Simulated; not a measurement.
# BaZnPF: convergence and level of theory in optics, part 2 of 2

How far do the settings move the optical read-outs of BaZnPF?

DFT, PBE, plane-wave PAW, default files, scalar-relativistic, independent-particle optical response without local fields.

So far, electronic dielectric constant ε∞, mean over x, y and z (by symmetry where fewer were run): step 2 (spectrum, PBE, no local fields) 8.19; step 5 (static response with local fields, r2SCAN) 6.41.

### 6. Spin-orbit coupling

Does spin-orbit coupling matter here? It needs spinor wave functions, so it costs several times more.

This step: DFT, PBE, plane-wave PAW, default files, with spin-orbit coupling, independent-particle optical response without local fields.

The input, input.yaml:

```yaml
crystal:
  lattice:
    - [4.15634, 0.0, 0.0]
    - [0.0, 4.15634, 0.0]
    - [0.0, 0.0, 9.45743]
  atoms:
    - { symbol: Ba, position: [0.0, 0.5, 0.66823] }
    - { symbol: Ba, position: [0.5, 0.0, 0.33177] }
    - { symbol: Zn, position: [0.0, 0.0, 0.0] }
    - { symbol: Zn, position: [0.5, 0.5, 0.0] }
    - { symbol: P, position: [0.5, 0.0, 0.8509] }
    - { symbol: P, position: [0.0, 0.5, 0.1491] }
    - { symbol: F, position: [0.0, 0.0, 0.5] }
    - { symbol: F, position: [0.5, 0.5, 0.5] }
kpoints:
  mp_grid: { grid: [6, 6, 3] }
scf:
  occupations: { method: fixed }
hamiltonian:
  xc: pbe
  pseudopotentials: { kind: paw_fr }
magnetization:
  noncollinear: true
  spin_orbit: true
output:
  optics:
    e_range: [0, 14]
    de: 0.05
    sigma: 0.1
    nscf_kmesh: { grid: [6, 6, 4] }
    bands: { spectra_wanted_up_to: 14 }
```

Launch:

```
dft run input.yaml --threads 4 --pin off --max-ram 8192MiB --backend cpu --events-out ev --progress --plain --runs-dir out
```

Numbers of over 12 decimals in the logs are rounded to 6 here.

Log:

```text
[...]
Crystal: 8 atoms, lattice volume = 163.379 Å³
Basis set: ecut = 420 eV, 3159 PW (Γ)
Bands: 84, of which v1, the nominal top of the filled ones, is band 68 counted from 1 (67 counted from 0)
[...]
k-points: 20 of 108
[...]
SCF 1 converged in 17 iterations: F = -21684.580286 eV  dr2 = 6.81e-12
[...]
SCF converged after 17 iterations
Magnetization: |M| = 0.0000 μB,  M = (+0.0000, +0.0000, +0.0000) μB
[...]
Free energy (F): -21684.580286 eV
[...]
Fermi energy:    8.509343 eV
[...]
(head of the table of spectra)
# eps_inf(xx yy zz) = 8.845745 8.845745 6.905710
# eps_inf_bands = all
# eps_inf_summed_bands(xx yy zz) = 8.745771 8.745771 6.804056
# eps_inf_completed(xx yy zz) = 8.845745 8.845745 6.905710
# k_sum = mesh_cells
# eps2_relative_error = 0.0022
# eps_inf_relative_error = 0.0037
# f_sum_n_eff(xx yy zz) = 36.932412 36.932412 36.821154 of n_electrons = 68.000000
# f_sum_n_eff_momentum_only(xx yy zz) = 34.228969 34.228969 34.119708
# n_bands = 176
# n_bands_set_by = photon_energy
# valid_up_to_ev = 17.918136
# evaluated_top_ev = 47.050000
# all_electron_strengths = true
# band_completion = completed
# lanczos_steps = 10
# wanted_up_to_ev = 14.000000
# change_inside_cells = 0.0005 (estimated)
```

The job ended after 11 min (4 threads of AMD EPYC 9R14 (Zen 4), shared host; peak memory 5.7 GiB).

Read-outs, printed or worked out from the files:

```
electronic dielectric constant ε∞, mean over x, y and z (by symmetry where fewer were run)                                                          : 8.199
absorption onset, first axis (α over 10⁴ cm⁻¹, or the direct gap if that lies higher)                                                               : 1.835 eV
main peak of Im epsilon, first axis                                                                                                                 : 3.272 eV
photocurrent from vertical transitions in a film 500 nm thick on a perfect mirror (two passes), AM1.5G, no front reflection, all carriers collected : 24.80 mA/cm²
least direct gap on the mesh                                                                                                                        : 0.4125 eV
bands summed                                                                                                                                        : 176
spectra valid up to                                                                                                                                 : 17.92 eV
program's estimate of the k-sum error in Im epsilon                                                                                                 : 0.22 %
electrons in the f-sum                                                                                                                              : 36.93
```

The runs together, line E ∥ x or y. Im ε, E ∥ x or y against photon energy; read off at these points:

| photon energy (eV) | base run | spin-orbit coupling |
| --- | --- | --- |
| 0.250 | 0 | 3.2e-5 |
| 0.500 | 0.0105 | 0.0116 |
| 0.750 | 0.00804 | 0.0101 |
| 1.000 | 0.0102 | 0.0114 |
| 1.250 | 0.0674 | 0.0680 |
| 1.500 | 0.155 | 0.156 |
| 1.750 | 0.204 | 0.214 |
| 2.000 | 1.04 | 1.04 |
| 2.250 | 1.99 | 2.01 |
| 2.500 | 3.64 | 3.66 |
| 2.750 | 8.24 | 8.29 |
| 3.000 | 15.8 | 15.7 |
| 3.250 | 22.0 | 22.0 |
| 3.500 | 12.9 | 12.9 |
| 3.750 | 8.51 | 8.52 |
| 4.000 | 8.35 | 8.38 |
| 4.250 | 11.7 | 11.7 |
| 4.500 | 12.2 | 12.2 |
| 4.750 | 12.0 | 12.0 |
| 4.850 | 12.3 | 12.4 |
| 5.000 | 11.3 | 11.3 |
| 5.250 | 8.06 | 8.04 |
| 5.500 | 5.87 | 5.87 |
| 5.750 | 4.80 | 4.79 |
| 6.000 | 3.60 | 3.61 |
| 6.250 | 2.68 | 2.68 |
| 6.500 | 2.23 | 2.23 |
| 6.750 | 1.96 | 1.98 |
| 7.000 | 2.41 | 2.42 |
| 7.250 | 1.63 | 1.63 |
| 7.500 | 1.79 | 1.80 |
| 7.750 | 2.01 | 2.01 |
| 8.000 | 1.90 | 1.90 |
| 8.250 | 1.46 | 1.47 |
| 8.500 | 1.44 | 1.45 |
| 8.750 | 1.62 | 1.64 |
| 9.000 | 1.54 | 1.55 |
| 9.250 | 1.70 | 1.73 |
| 9.500 | 1.90 | 1.84 |
| 9.750 | 2.27 | 2.27 |
| 10.000 | 2.52 | 2.53 |
| 10.250 | 2.16 | 2.14 |
| 10.500 | 1.71 | 1.72 |
| 10.750 | 1.40 | 1.42 |
| 11.000 | 1.31 | 1.32 |
| 11.250 | 1.14 | 1.15 |
| 11.500 | 1.14 | 1.14 |
| 11.750 | 1.09 | 1.10 |
| 12.000 | 1.09 | 1.10 |
| 12.250 | 1.08 | 1.10 |
| 12.500 | 1.12 | 1.14 |
| 12.750 | 1.03 | 1.05 |
| 13.000 | 0.998 | 1.00 |
| 13.250 | 1.07 | 1.07 |
| 13.500 | 0.984 | 0.976 |
| 13.750 | 0.957 | 1.02 |
| 14.000 | 0.829 | 1.05 |

ε∞ hardly moves (8.195 to 8.199), the least direct gap goes from 0.440 to 0.412 eV, the onset goes from 1.84 to 1.83 eV and the main peak stays at 3.27 eV, at 15 times the base run's time.

### 7. The ladder

Missteps, static runs and runs along another axis are left out of this table.

Times are for 4 threads of AMD EPYC 9R14 (Zen 4), shared host. The series side by side:

| no. | run | least direct gap on the mesh (eV) | electronic dielectric constant ε∞, mean over x, y and z (by symmetry where fewer were run) | absorption onset, first axis (α over 10⁴ cm⁻¹, or the direct gap if that lies higher) (eV) | main peak of Im epsilon, first axis (eV) | time | memory (GiB) |
| --- | --- | --- | --- | --- | --- | --- | --- |
| 1 | spectrum | 0.4397 | 8.195 | 1.841 | 3.272 | 42 s | 2.2 |
| 2 | functional LDA | 0.2680 | 8.719 | 1.695 | 3.15 | 42 s | 2.2 |
| 3 | functional r2SCAN | 0.7294 | 7.147 | 2.164 | 3.654 | 62 s | 2.8 |
| 4 | spin-orbit coupling | 0.4125 | 8.199 | 1.835 | 3.272 | 11 min | 5.7 |

### 8. Summary of results

| Quantity | Value |
| --- | --- |
| electronic dielectric constant ε∞, mean over x, y and z (by symmetry where fewer were run) (independent particles) | 8.19 |
| absorption onset, first axis (α over 10⁴ cm⁻¹, or the direct gap if that lies higher) | 1.84 eV |
| main peak of Im epsilon, first axis | 3.27 eV |
| photocurrent from vertical transitions in a film 500 nm thick on a perfect mirror (two passes), AM1.5G, no front reflection, all carriers collected | 24.6 mA/cm² |
| electronic dielectric constant ε∞, mean over x, y and z (by symmetry where fewer were run) (static response with local fields, r2SCAN) | 6.41 |

ε∞ moves most in “functional r2SCAN” (-13 %) and “functional LDA” (+6 %). It changes by under 1 % in “spin-orbit coupling”. The absorption coefficient passes 10⁴ cm⁻¹ only at 1.84 eV, 1.40 eV above the least direct gap: the lowest transitions are weak or forbidden for this polarisation, or few states take part. Across the runs of step 7 the least direct gap on the mesh runs from 0.268 eV (functional LDA) to 0.729 eV (functional r2SCAN), while the wall time spans a factor of 15. In the base spectrum excitons and phonon-assisted transitions are missing, and so are local fields; PBE gaps are as a rule too small, which pulls the onset down and ε∞ up. In the base run ε includes the program's bounded estimate of what the bands above those summed add. Spin-orbit coupling is left out of the base run although heavy atoms are present.

[Logs are printed without paths, hosts, clocks, repeated set-up lines and the standing remarks that a program may print on its own settings, such as how far it seeks lower states.]

[Hosts, paths, dates, database ids (printed as entryN), source tags and the programs' standing remarks are cut or masked in the printed files.]
